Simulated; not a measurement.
**V_C (−1) in a 54-atom cell of C (Fd-3m)**

Wanted: the geometry of V_C at charge −1 in C (Fd-3m), and the states that it brings. We take a cell of 54 host atoms with 1 C taken out.

Program: an electronic-structure code. Level of theory: plane-wave PAW DFT, PBEsol; relaxation and single points of a defect supercell at fixed charge in a uniform background. Results are calculated unless marked as measured.

### Step 1. The structure

The cell holds 53 atoms: 53 C. Its edges and angles: a = 7.539 Å, b = 7.539 Å, c = 7.539 Å, α = 60.0°, β = 60.0°, γ = 60.0°. It derives from C (space group Fd-3m). Nearest the centre at fractional (0.417, 0.417, 0.417): C32 at 1.54 Å, C44 at 1.54 Å, C28 at 1.54 Å, C27 at 1.54 Å, C33 at 2.51 Å, C45 at 2.51 Å, C29 at 2.51 Å, C16 at 2.51 Å. The cell carries charge −1.

Screening for the image-charge correction: ε∞ = 5.87, ε0 = 5.87, from a response run on this crystal (DFPT, PBEsol) at that run's own cell.

The cell's shortest repeat is 7.5 Å.

The total moment is held at 1 μB.

### Step 2. Relaxation, PBEsol

Each atom starts 0.05 Å or so off its site in a random direction: a symmetric start keeps its symmetry, and would miss off-centre moves and Jahn–Teller distortions. Forces are taken on a 2×2×2 shifted mesh. The cell holds 1 electron more than the neutral one, with a uniform background that keeps it neutral on the whole. The electron count is odd, so at least one spin is unpaired; this run locks the moment at 1 μB.

qm1_M1.relax/input.yaml

```yaml
crystal:
  lattice:
    - [0.0, 5.33064279, 5.33064279]
    - [5.33064279, 0.0, 5.33064279]
    - [5.33064279, 5.33064279, 0.0]
  atoms:
    - { symbol: C, position: [0.0, 0.0, 0.0] }
    - { symbol: C, position: [0.08333333, 0.08333333, 0.08333333] }
    - { symbol: C, position: [0.0, 0.0, 0.33333333] }
    - { symbol: C, position: [0.08333333, 0.08333333, 0.41666667] }
    - { symbol: C, position: [0.0, 0.0, 0.66666667] }
    - { symbol: C, position: [0.08333333, 0.08333333, 0.75] }
    - { symbol: C, position: [0.0, 0.33333333, 0.0] }
    - { symbol: C, position: [0.08333333, 0.41666667, 0.08333333] }
    - { symbol: C, position: [0.0, 0.33333333, 0.33333333] }
    - { symbol: C, position: [0.08333333, 0.41666667, 0.41666667] }
    - { symbol: C, position: [0.0, 0.33333333, 0.66666667] }
    - { symbol: C, position: [0.08333333, 0.41666667, 0.75] }
    - { symbol: C, position: [0.0, 0.66666667, 0.0] }
    - { symbol: C, position: [0.08333333, 0.75, 0.08333333] }
    - { symbol: C, position: [0.0, 0.66666667, 0.33333333] }
    - { symbol: C, position: [0.08333333, 0.75, 0.41666667] }
    - { symbol: C, position: [0.0, 0.66666667, 0.66666667] }
    - { symbol: C, position: [0.08333333, 0.75, 0.75] }
    - { symbol: C, position: [0.33333333, 0.0, 0.0] }
    - { symbol: C, position: [0.41666667, 0.08333333, 0.08333333] }
    - { symbol: C, position: [0.33333333, 0.0, 0.33333333] }
    - { symbol: C, position: [0.41666667, 0.08333333, 0.41666667] }
    - { symbol: C, position: [0.33333333, 0.0, 0.66666667] }
    - { symbol: C, position: [0.41666667, 0.08333333, 0.75] }
    - { symbol: C, position: [0.33333333, 0.33333333, 0.0] }
    - { symbol: C, position: [0.41666667, 0.41666667, 0.08333333] }
    - { symbol: C, position: [0.33333333, 0.33333333, 0.33333333] }
    - { symbol: C, position: [0.33333333, 0.33333333, 0.66666667] }
    - { symbol: C, position: [0.41666667, 0.41666667, 0.75] }
    - { symbol: C, position: [0.33333333, 0.66666667, 0.0] }
    - { symbol: C, position: [0.41666667, 0.75, 0.08333333] }
    - { symbol: C, position: [0.33333333, 0.66666667, 0.33333333] }
    - { symbol: C, position: [0.41666667, 0.75, 0.41666667] }
    - { symbol: C, position: [0.33333333, 0.66666667, 0.66666667] }
    - { symbol: C, position: [0.41666667, 0.75, 0.75] }
    - { symbol: C, position: [0.66666667, 0.0, 0.0] }
    - { symbol: C, position: [0.75, 0.08333333, 0.08333333] }
    - { symbol: C, position: [0.66666667, 0.0, 0.33333333] }
    - { symbol: C, position: [0.75, 0.08333333, 0.41666667] }
    - { symbol: C, position: [0.66666667, 0.0, 0.66666667] }
    - { symbol: C, position: [0.75, 0.08333333, 0.75] }
    - { symbol: C, position: [0.66666667, 0.33333333, 0.0] }
    - { symbol: C, position: [0.75, 0.41666667, 0.08333333] }
    - { symbol: C, position: [0.66666667, 0.33333333, 0.33333333] }
    - { symbol: C, position: [0.75, 0.41666667, 0.41666667] }
    - { symbol: C, position: [0.66666667, 0.33333333, 0.66666667] }
    - { symbol: C, position: [0.75, 0.41666667, 0.75] }
    - { symbol: C, position: [0.66666667, 0.66666667, 0.0] }
    - { symbol: C, position: [0.75, 0.75, 0.08333333] }
    - { symbol: C, position: [0.66666667, 0.66666667, 0.33333333] }
    - { symbol: C, position: [0.75, 0.75, 0.41666667] }
    - { symbol: C, position: [0.66666667, 0.66666667, 0.66666667] }
    - { symbol: C, position: [0.75, 0.75, 0.75] }
  host:
    repeats: [3, 3, 3]
    atoms:
      - { symbol: C, position: [0.0, 0.0, 0.0] }
      - { symbol: C, position: [0.25, 0.25, 0.25] }
total_charge: -1
basis:
  ecutwfc: 420
  xc_grid: 2
hamiltonian:
  xc: pbesol
  pseudopotentials: { kind: paw, paw: { folder: soft_1 }, xc_functional: pbe }
kpoints:
  mp_grid: { grid: [2, 2, 2], shift: [0.5, 0.5, 0.5] }
magnetization:
  spin_polarized: true
  initial_magnetization: 1
  spin_locking: { lock_magnetization: hard }
scf:
  occupations: { method: fixed }
  max_iter: 80
output:
  forces: true
  charged_corrections:
    epsilon: 5.87
    static_epsilon: 5.87
    defect_position: [0.416667, 0.416667, 0.416667]
relax:
  f_tol: 0.02
  max_steps: 80
  random_displacement: { amplitude: 0.05, seed: 5202 }
checkpoint:
  write: "../qm1_M1.relax.run"
  compress: false
  write_wavefunctions: true
  write_every: 100000
```

Launch:

```console
dft run input.yaml --threads 8 --pin off --max-ram 15073MiB --backend cpu --events-out ev --progress --plain --runs-dir out
```

Numbers of over 12 decimals in the logs are rounded to 6 here.

Log:

```text
[... repeated set-up lines and file paths are left out, and long positions are rounded to six places ...]
Engine: dft, x86_64-unknown-linux-gnu
Pseudopotentials: kind: paw
Pseudopotential: C, paw, valence charge 4, recommended cutoff 420 eV (normal), soft_1/C.paw
Functional definition: PBEsol
  exchange = pbesol_x
  correlation = pbesol_c
Crystal: 53 atoms, lattice volume = 302.948 Å³
Basis set: ecut = 420 eV, 5961 PW (Γ), exchange–correlation on 108×108×108 points (8 copies of the dense FFT grid, shifted against one another)
Bands: 160, of which v1, the nominal top of the filled ones, is band 107 counted from 1 (106 counted from 0)
Symmetry: 1 space group operations
k-points: 4 of 8 (time reversal used)
Non-local potential: C, projectors of the file, l = 0: 2, l = 1: 2, l = 2: 1
PAW form: soft (Blöchl's): semilocal exchange-correlation on the pseudo side does not see the compensation charge
PAW frozen core: C, regenerated for the run's functional, and the local potential with it (the file was generated under x = pbe(κ = 0.804, μ = 0.219515), c = pbe(β = 0.066725))
PAW one-centre angular grid: C, 110 points (default); XC on 64 Gauss nodes
Initial density: superposition of atomic densities (chi_scale 0.1, normalization cell)
Starting moments: Σ|m| = 1 μB on 53 of 53 sites
Initial wavefunctions: pseudopotential atomic-orbital guess
Functional: x = pbesol(κ = 0.804, μ = 0.123457), c = pbesol(β = 0.046)
SCF iter   1: F=—  HF=-13063.811604 eV  |F-HF|=—  |Δ(HF+E_count)|=         —  Δρ=6.82e-2 (↑6.82e-2 ↓6.74e-2)  dr2=3.87e1  dr2_m=1.33e-1  M=1.000 μB ∫|m|=1.000 μB  β_m=0.30  ethr=3.10e-3  ⟨swp⟩=5.0  Hψ=4394  notcnv=0  defer=394
preconditioner: auto → Resta (q_TF=auto, 2.573 Å⁻¹)  ε∞=4.4  [insulator: Δε(μ)=0.109 eV  Ē_g=16.999 eV  n_scr=88 (ndim 8)  ℏωp=31.1 eV  f_vac=0.000  ε∞_Penn≈4.4]
spin=Collinear: Resta preconditioning applied to the charge; magnetization (m = ρ↑ − ρ↓) channel mixes plain (no charge-response kernel on spin).
SCF iter   2: F=—  HF=-13056.994105 eV  |F-HF|=—  |Δ(HF+E_count)|=    6.82e0  Δρ=4.93e-2 (↑4.93e-2 ↓4.90e-2)  dr2=2.05e1  dr2_m=6.73e-2  M=1.000 μB ∫|m|=1.002 μB  β_m=0.65  ethr=3.10e-3  ⟨swp⟩=3.0  Hψ=2218  notcnv=0  defer=406
SCF iter   3: F=—  HF=-13050.767636 eV  |F-HF|=—  |Δ(HF+E_count)|=    6.23e0  Δρ=2.68e-2 (↑2.68e-2 ↓1.87e-2)  dr2=9.10e0  dr2_m=9.85e-2  M=1.000 μB ∫|m|=1.046 μB  β_m=0.50  ethr=3.10e-3  ⟨swp⟩=3.5  Hψ=1807  notcnv=0  defer=411
SCF iter   4: F=—  HF=-13049.319113 eV  |F-HF|=—  |Δ(HF+E_count)|=    1.45e0  Δρ=1.08e-2 (↑1.08e-2 ↓4.71e-3)  dr2=8.62e-1  dr2_m=3.70e-2  M=1.000 μB ∫|m|=1.051 μB  β_m=0.64  ethr=3.10e-3  ⟨swp⟩=2.9  Hψ=1397  notcnv=0  defer=396
SCF iter   5: F=—  HF=-13049.286762 eV  |F-HF|=—  |Δ(HF+E_count)|=   3.24e-2  Δρ=4.37e-3 (↑4.37e-3 ↓2.63e-3)  dr2=1.67e-1  dr2_m=5.43e-3  M=1.000 μB ∫|m|=1.055 μB  β_m=0.66  ethr=4.05e-4  ⟨swp⟩=3.0  Hψ=1335  notcnv=0  defer=412
SCF iter   6: F=—  HF=-13049.303036 eV  |F-HF|=—  |Δ(HF+E_count)|=   1.63e-2  Δρ=3.93e-3 (↑3.93e-3 ↓1.17e-3)  dr2=9.22e-2  dr2_m=8.46e-3  M=1.000 μB ∫|m|=1.065 μB  β_m=0.58  ethr=7.84e-5  ⟨swp⟩=2.0  Hψ=1215  notcnv=0  defer=412
SCF iter   7: F=—  HF=-13049.300071 eV  |F-HF|=—  |Δ(HF+E_count)|=   2.97e-3  Δρ=2.90e-3 (↑2.90e-3 ↓8.67e-4)  dr2=3.63e-2  dr2_m=7.23e-3  M=1.000 μB ∫|m|=1.066 μB  β_m=0.60  ethr=4.33e-5  ⟨swp⟩=2.5  Hψ=1055  notcnv=0  defer=411
SCF iter   8: F=—  HF=-13049.303453 eV  |F-HF|=—  |Δ(HF+E_count)|=   3.38e-3  Δρ=2.14e-3 (↑2.14e-3 ↓8.54e-4)  dr2=1.43e-2  dr2_m=5.22e-3  M=1.000 μB ∫|m|=1.078 μB  β_m=0.80  ethr=1.71e-5  ⟨swp⟩=2.4  Hψ=935  notcnv=0  defer=403
SCF iter   9: F=—  HF=-13049.323608 eV  |F-HF|=—  |Δ(HF+E_count)|=   2.02e-2  Δρ=1.91e-3 (↑1.49e-3 ↓1.91e-3)  dr2=2.92e-2  dr2_m=3.72e-3  M=1.000 μB ∫|m|=1.331 μB  β_m=0.53  ethr=6.69e-6  ⟨swp⟩=3.2  Hψ=1753  notcnv=0  defer=412
SCF iter  10: F=—  HF=-13049.333611 eV  |F-HF|=—  |Δ(HF+E_count)|=   1.00e-2  Δρ=2.45e-3 (↑2.45e-3 ↓1.04e-3)  dr2=4.95e-2  dr2_m=2.31e-3  M=1.000 μB ∫|m|=1.588 μB  β_m=0.13  ethr=6.69e-6  ⟨swp⟩=3.4  Hψ=1938  notcnv=0  defer=412
SCF iter  11: F=—  HF=-13049.325824 eV  |F-HF|=—  |Δ(HF+E_count)|=   7.79e-3  Δρ=1.37e-3 (↑1.37e-3 ↓6.72e-4)  dr2=5.22e-3  dr2_m=2.13e-3  M=1.000 μB ∫|m|=1.689 μB  β_m=0.41  ethr=6.69e-6  ⟨swp⟩=3.0  Hψ=1695  notcnv=0  defer=412
SCF iter  12: F=—  HF=-13049.326690 eV  |F-HF|=—  |Δ(HF+E_count)|=   8.66e-4  Δρ=7.00e-4 (↑7.00e-4 ↓5.19e-4)  dr2=1.46e-3  dr2_m=8.24e-4  M=1.000 μB ∫|m|=1.447 μB  β_m=0.61  ethr=2.45e-6  ⟨swp⟩=3.5  Hψ=2052  notcnv=0  defer=412
SCF iter  13: F=—  HF=-13049.324208 eV  |F-HF|=—  |Δ(HF+E_count)|=   2.48e-3  Δρ=2.29e-3 (↑2.29e-3 ↓9.81e-4)  dr2=2.60e-2  dr2_m=4.72e-3  M=1.000 μB ∫|m|=1.792 μB  β_m=0.76  ethr=6.84e-7  ⟨swp⟩=4.2  Hψ=2254  notcnv=0  defer=412  recentre
SCF iter  14: F=—  HF=-13049.326083 eV  |F-HF|=—  |Δ(HF+E_count)|=   1.88e-3  Δρ=1.34e-3 (↑1.34e-3 ↓6.72e-4)  dr2=5.77e-3  dr2_m=2.23e-3  M=1.000 μB ∫|m|=1.747 μB  β_m=0.88  ethr=6.84e-7  ⟨swp⟩=3.0  Hψ=1933  notcnv=0  defer=412
SCF iter  15: F=—  HF=-13049.329235 eV  |F-HF|=—  |Δ(HF+E_count)|=   3.15e-3  Δρ=6.39e-4 (↑6.39e-4 ↓2.46e-4)  dr2=1.47e-3  dr2_m=4.27e-4  M=1.000 μB ∫|m|=1.657 μB  β_m=0.94  ethr=6.84e-7  ⟨swp⟩=3.0  Hψ=1802  notcnv=0  defer=412
SCF iter  16: F=—  HF=-13049.329992 eV  |F-HF|=—  |Δ(HF+E_count)|=   7.56e-4  Δρ=5.32e-4 (↑5.32e-4 ↓1.40e-4)  dr2=1.39e-3  dr2_m=2.08e-4  M=1.000 μB ∫|m|=1.637 μB  β_m=0.94  ethr=6.84e-7  ⟨swp⟩=3.0  Hψ=1775  notcnv=0  defer=412
SCF iter  17: F=—  HF=-13049.330525 eV  |F-HF|=—  |Δ(HF+E_count)|=   5.33e-4  Δρ=5.21e-4 (↑5.21e-4 ↓1.23e-4)  dr2=1.27e-3  dr2_m=2.10e-4  M=1.000 μB ∫|m|=1.671 μB  β_m=0.48  ethr=6.52e-7  ⟨swp⟩=2.9  Hψ=1701  notcnv=0  defer=412
SCF iter  18: F=-13049.330785 eV  HF=-13049.331119 eV  |F-HF|=3.34e-4  |Δ(HF+E_count)|=   5.94e-4  Δρ=4.08e-4 (↑4.08e-4 ↓1.48e-4)  dr2=5.85e-4  dr2_m=1.71e-4  M=1.000 μB ∫|m|=1.733 μB  β_m=0.99  ethr=5.95e-7  ⟨swp⟩=3.0  Hψ=1801  notcnv=0  defer=412
SCF iter  19: F=-13049.328853 eV  HF=-13049.330830 eV  |F-HF|=1.98e-3  |Δ(HF+E_count)|=   2.89e-4  Δρ=6.92e-4 (↑6.92e-4 ↓9.70e-5)  dr2=2.57e-3  dr2_m=2.90e-4  M=1.000 μB ∫|m|=1.695 μB  β_m=0.99  ethr=2.75e-7  ⟨swp⟩=3.1  Hψ=1869  notcnv=0  defer=412  recentre
SCF iter  20: F=-13049.330641 eV  HF=-13049.331353 eV  |F-HF|=7.11e-4  |Δ(HF+E_count)|=   5.23e-4  Δρ=4.35e-4 (↑4.35e-4 ↓7.24e-5)  dr2=9.47e-4  dr2_m=1.26e-4  M=1.000 μB ∫|m|=1.789 μB  β_m=0.99  ethr=2.75e-7  ⟨swp⟩=3.5  Hψ=2162  notcnv=0  defer=412
[...]
relax step   1: F+E_penalty+E_count = -13049.33146000 eV  Δ(F+E_penalty+E_count) = +0.000e0 eV  max|allowed force component| = 3.011e0 eV/Å  Δτ_max = 0.0000 Å  (24 SCF iters, dr2 threshold 1.00e-5 eV, accepted)
[... the SCF cycles and remarks between the steps are left out from here to the last step ...]
relax step   2: F+E_penalty+E_count = -13051.72679314 eV  Δ(F+E_penalty+E_count) = -2.395e0 eV  max|allowed force component| = 1.520e0 eV/Å  Δτ_max = 0.0840 Å  (8 SCF iters, dr2 threshold 1.00e-4 eV, accepted)
relax step   3: F+E_penalty+E_count = -13052.26523511 eV  Δ(F+E_penalty+E_count) = -5.384e-1 eV  max|allowed force component| = 1.423e-1 eV/Å  Δτ_max = 0.0353 Å  (8 SCF iters, dr2 threshold 1.00e-4 eV, accepted)
relax step   4: F+E_penalty+E_count = -13052.26654313 eV  Δ(F+E_penalty+E_count) = -1.308e-3 eV  max|allowed force component| = 9.462e-2 eV/Å  Δτ_max = 0.0088 Å  (9 SCF iters, dr2 threshold 1.27e-6 eV, accepted)
relax step   5: F+E_penalty+E_count = -13052.26831466 eV  Δ(F+E_penalty+E_count) = -1.772e-3 eV  max|allowed force component| = 1.558e-2 eV/Å  Δτ_max = 0.0032 Å  (8 SCF iters, dr2 threshold 5.60e-7 eV, accepted)
relax step   6: F+E_penalty+E_count = -13052.26831468 eV  Δ(F+E_penalty+E_count) = -2.370e-8 eV  max|allowed force component| = 1.553e-2 eV/Å  Δτ_max = 0.0000 Å  (4 SCF iters, accepted)
relax step   7: F+E_penalty+E_count = -13052.26837281 eV  Δ(F+E_penalty+E_count) = -5.812e-5 eV  max|allowed force component| = 1.274e-2 eV/Å  Δτ_max = 0.0008 Å  (8 SCF iters, accepted)
relax step   8: F+E_penalty+E_count = -13052.26842761 eV  Δ(F+E_penalty+E_count) = -5.481e-5 eV  max|allowed force component| = 6.140e-3 eV/Å  Δτ_max = 0.0019 Å  (8 SCF iters, accepted)
SCF iter   1: F=—  HF=-13052.268614 eV  |F-HF|=—  |Δ(HF+E_count)|=         —  Δρ=5.40e-5 (↑5.40e-5 ↓3.66e-5)  dr2=1.81e-5  dr2_m=1.17e-6  M=1.000 μB ∫|m|=1.769 μB  β_m=0.30  ethr=8.89e-8  ⟨swp⟩=4.0  Hψ=2420  notcnv=0  defer=389
SCF iter   2: F=—  HF=-13052.268438 eV  |F-HF|=—  |Δ(HF+E_count)|=   1.76e-4  Δρ=3.80e-5 (↑3.80e-5 ↓2.52e-5)  dr2=7.93e-6  dr2_m=6.26e-7  M=1.000 μB ∫|m|=1.769 μB  β_m=0.61  ethr=8.51e-9  ⟨swp⟩=1.8  Hψ=1352  notcnv=0  defer=389
SCF iter   3: F=—  HF=-13052.268436 eV  |F-HF|=—  |Δ(HF+E_count)|=   1.70e-6  Δρ=5.36e-6 (↑5.36e-6 ↓4.31e-6)  dr2=1.90e-7  dr2_m=1.75e-8  M=1.000 μB ∫|m|=1.769 μB  β_m=0.64  ethr=3.72e-9  ⟨swp⟩=2.5  Hψ=1533  notcnv=0  defer=389
iter 4 did not close the SCF: its close was put off for a magnetic moment that had not settled (scf_convergence_deferred on its scf_iter line)
SCF iter   4: F=-13052.268436 eV  HF=-13052.268436 eV  |F-HF|=3.40e-8  |Δ(HF+E_count)|=   1.64e-8  Δρ=2.20e-6 (↑2.20e-6 ↓2.08e-6)  dr2=5.47e-8  dr2_m=2.35e-9  M=1.000 μB ∫|m|=1.769 μB  β_m=0.61  ethr=4.69e-11  ⟨swp⟩=4.0  Hψ=3069  notcnv=0
SCF iter   5: F=-13052.268436 eV  HF=-13052.268436 eV  |F-HF|=7.04e-10  |Δ(HF+E_count)|=   2.06e-9  Δρ=1.03e-6 (↑1.03e-6 ↓8.66e-7)  dr2=5.78e-9  dr2_m=7.96e-10  M=1.000 μB ∫|m|=1.769 μB  ethr=2.57e-11  ⟨swp⟩=1.8  Hψ=2971  notcnv=0
SCF 9 converged in 5 iterations: F = -13052.268436 eV  dr2 = 5.78e-9
relax step   9: F+E_penalty+E_count = -13052.26843630 eV  Δ(F+E_penalty+E_count) = -8.683e-6 eV  max|allowed force component| = 2.538e-3 eV/Å  Δτ_max = 0.0006 Å  (5 SCF iters, accepted)
NSCF: frozen V_eff on 4 k-points
the band table was solved once a step of the walk had ended and its energy, with any forces and stress, was formed, with the checks that follow a solve (7151 applications of the Hamiltonian). They found nothing against the state; [...]
SCF converged after 5 iterations
Magnetization: 1.0000 μB (107.0000 up, 106.0000 down)
Absolute magnetization: 1.7733 μB (∫|ρ↑−ρ↓|, with the PAW one-centre terms)
Spin contamination: 0.2646 ħ² per cell (⟨S²⟩ above its minimum at these occupations)
Per-site moments (μB) at R_I (Å): [(0.00169731, 0.634741), (-0.00110594, 0.634741), (0.028949, 0.635757), [... 50 left out ...]
Free energy (F): -13052.268436 eV
Harris-Foulkes:  -13052.268436 eV  (|F-HF|=7.04e-10)
Internal energy: -13052.268436 eV  (E = F + TS)
E sigma→0 (E₀):  -13052.268436 eV
Fermi energy:    15.143818 (↑ 15.143818, ↓ 15.111595) eV
--- Per-component energies (eV) ---
  E_band       = 886.879193
  E_kinetic    = 4785.330168
  E_local      = -3115.267364  (includes V_loc(G=0)·N_el)
  E_nonlocal   = 1225.562123
  E_hartree    = 767.221278
  E_xc         = -2524.441630
  E_vxc        = -3128.003405  (∫ρ·V_xc dr)
  E_paw        = -5093.223210  (= ΣΔE_a)
  E_vpaw       = -415.185926  (= ΣTr[D̂ρ^β])
  E_aug_tail   = 0.001069  (compensation charges beyond the density's cutoff)
  E_ewald      = -9098.569197
  E_core_change = 1.118326  (= ΣΔE_core)
  E_smearing   = -0.000000  (= −TS)
  E_closure    = 0.000000  (closes the sum)
  E_deformation_potential = -21.404414  (in the stress; not in F)
  Σ components = -13052.268436   (vs F -13052.268436, Δ=0.00e0)
--- Forces (eV/Å), atoms counted from 1 ---
  atom   1  C      0.00025201    -0.00003507    -0.00012785
  atom   2  C      0.00013931     0.00013129    -0.00050173
  [... 9 atoms left out ...]
  atom  12  C      0.00073100    -0.00072247    -0.00180352
  [... 3 atoms left out ...]
  atom  16  C      0.00003476    -0.00063239    -0.00009569
  [... 7 atoms left out ...]
  atom  24  C     -0.00029766     0.00066227    -0.00151118
  [... 2 atoms left out ...]
  atom  27  C     -0.00063217    -0.00119586     0.00008235
  atom  28  C     -0.00108949    -0.00017450     0.00253757
  atom  29  C      0.00114109     0.00124907    -0.00103652
  [... 2 atoms left out ...]
  atom  32  C     -0.00023618    -0.00046697    -0.00122231
  atom  33  C      0.00134912    -0.00055421     0.00154500
  [... 10 atoms left out ...]
  atom  44  C      0.00044759     0.00055312    -0.00150945
  atom  45  C     -0.00047322     0.00063186     0.00105867
  [... 8 atoms left out ...]
  max |Σ_I F_I| component: 3.23e-5 eV/Å
--- Charged-cell corrections in eV (Makov–Payne, q = -1.000 e, ε = 5.870) ---
  F (periodic)     = -13052.268436  (uncorrected; the corrections below are reported, never added to it)
  E_corr1          = +0.527473  (monopole, q²α_M/2εL)
  F Makov-Payne    = -13051.740963  (F + E_corr1; no measured alignment; for a localised charge, not one spread in a band: unchecked)
  no potential alignment in this run, which stands beside a crystal: run the host's input off dft write-host-input, and read the two finished runs by dft place-levels (neither reads a slab, a wire or a sheet, whose cell leaves a vacuum)
--- Band table (eV; the first three rows and the last of 8) ---
  k-point 0 ↑: bands = ["-8.3201", "-6.7924", "-5.8353", "-5.8309", [... 152 left out ...] "23.6437", "23.6906", "23.9852", "23.9960"]
  k-point 1 ↑: bands = ["-7.8304", "-7.2966", "-6.7979", "-6.3232", [... 152 left out ...] "23.3822", "23.5402", "23.5656", "23.6357"]
  [... further k-points left out ...]
--- Relaxed structure (9 steps of the walk, 9 accepted, 0 SCFs on fresh bases) ---
  F+E_penalty+E_count = -13052.26843630 eV   max|allowed force component| = 2.538e-3 eV/Å
  atoms:
    - { symbol: C, position: [-0.000249, -0.000767, 0.000227] }
    - { symbol: C, position: [0.082945, 0.082427, 0.083830] }
    [... 9 atoms left out ...]
    - { symbol: C, position: [0.086439, 0.415738, 0.747647] }
    [... 3 atoms left out ...]
    - { symbol: C, position: [0.085412, 0.748193, 0.416250] }
    [... 7 atoms left out ...]
    - { symbol: C, position: [0.416249, 0.085929, 0.747644] }
    [... 2 atoms left out ...]
    - { symbol: C, position: [0.327887, 0.327351, 0.327377] }
    - { symbol: C, position: [0.327906, 0.327409, 0.683994] }
    - { symbol: C, position: [0.416135, 0.415625, 0.748505] }
    [... 2 atoms left out ...]
    - { symbol: C, position: [0.326791, 0.681233, 0.329331] }
    - { symbol: C, position: [0.415426, 0.747384, 0.416530] }
    [... 10 atoms left out ...]
    - { symbol: C, position: [0.681756, 0.326275, 0.329306] }
    - { symbol: C, position: [0.747900, 0.414911, 0.416524] }
    [... 8 atoms left out ...]
```

Elapsed: 86 s, on 8 threads of Intel Xeon Platinum 8375C at 2.90GHz (Ice Lake), shared host; peak memory 2.3 GiB.

Relaxation path:

| step | energy less that of the first step (eV) | largest force component (eV/Å) |
| --- | --- | --- |
| 1 | 0.0000 | 3.0108 |
| 2 | -2.3953 | 1.5200 |
| 3 | -2.9338 | 0.1423 |
| 4 | -2.9351 | 0.0946 |
| 5 | -2.9369 | 0.0156 |
| 6 | -2.9369 | 0.0155 |
| 7 | -2.9369 | 0.0127 |
| 8 | -2.9370 | 0.0061 |
| 9 | -2.9370 | 0.0025 |

The atoms that moved most (Å, from the sites as typed, ahead of the random displacement, the mean shift of all atoms taken out):

| atom | dx | dy | dz | length |
| --- | --- | --- | --- | --- |
| C28 | 0.063 | 0.063 | -0.054 | 0.104 |
| C27 | -0.061 | -0.061 | -0.054 | 0.102 |
| C44 | -0.057 | 0.059 | 0.049 | 0.095 |
| C32 | 0.059 | -0.057 | 0.049 | 0.095 |
| C31 | 0.005 | 0.016 | -0.019 | 0.025 |
| C43 | 0.016 | 0.005 | -0.018 | 0.025 |
| C24 | 0.004 | -0.015 | 0.018 | 0.024 |
| C12 | -0.015 | 0.004 | 0.018 | 0.024 |

The largest force component ends at 0.0025 eV/Å, within the tolerance of 0.02 eV/Å. The energy fell by 2.94 eV, counted from the randomly displaced start.

Neighbours of the ideal centre at the end:

| atom | distance (Å) |
| --- | --- |
| C32 | 1.629 |
| C44 | 1.632 |
| C28 | 1.645 |
| C27 | 1.646 |
| C31 | 2.484 |
| C43 | 2.486 |
| C33 | 2.488 |
| C45 | 2.490 |
| C12 | 2.492 |
| C24 | 2.494 |
| C29 | 2.496 |
| C26 | 2.498 |
| C16 | 2.498 |
| C10 | 2.498 |
| C22 | 2.500 |
| C39 | 2.502 |

(Continued in part 2 of 2.)

[Logs are printed without paths, hosts, clocks, repeated set-up lines and the standing remarks that a program may print on its own settings, such as how far it seeks lower states.]

[Hosts, paths, dates, database ids (printed as entryN), source tags and the programs' standing remarks are cut or masked in the printed files.]

[A defect's name tells the site on which it was built; relaxed atoms can leave that site.]

[For some hosts the program warned that the k-mesh of the response run may be too coarse for force constants and the static dielectric constant; such warnings are not shown here.]
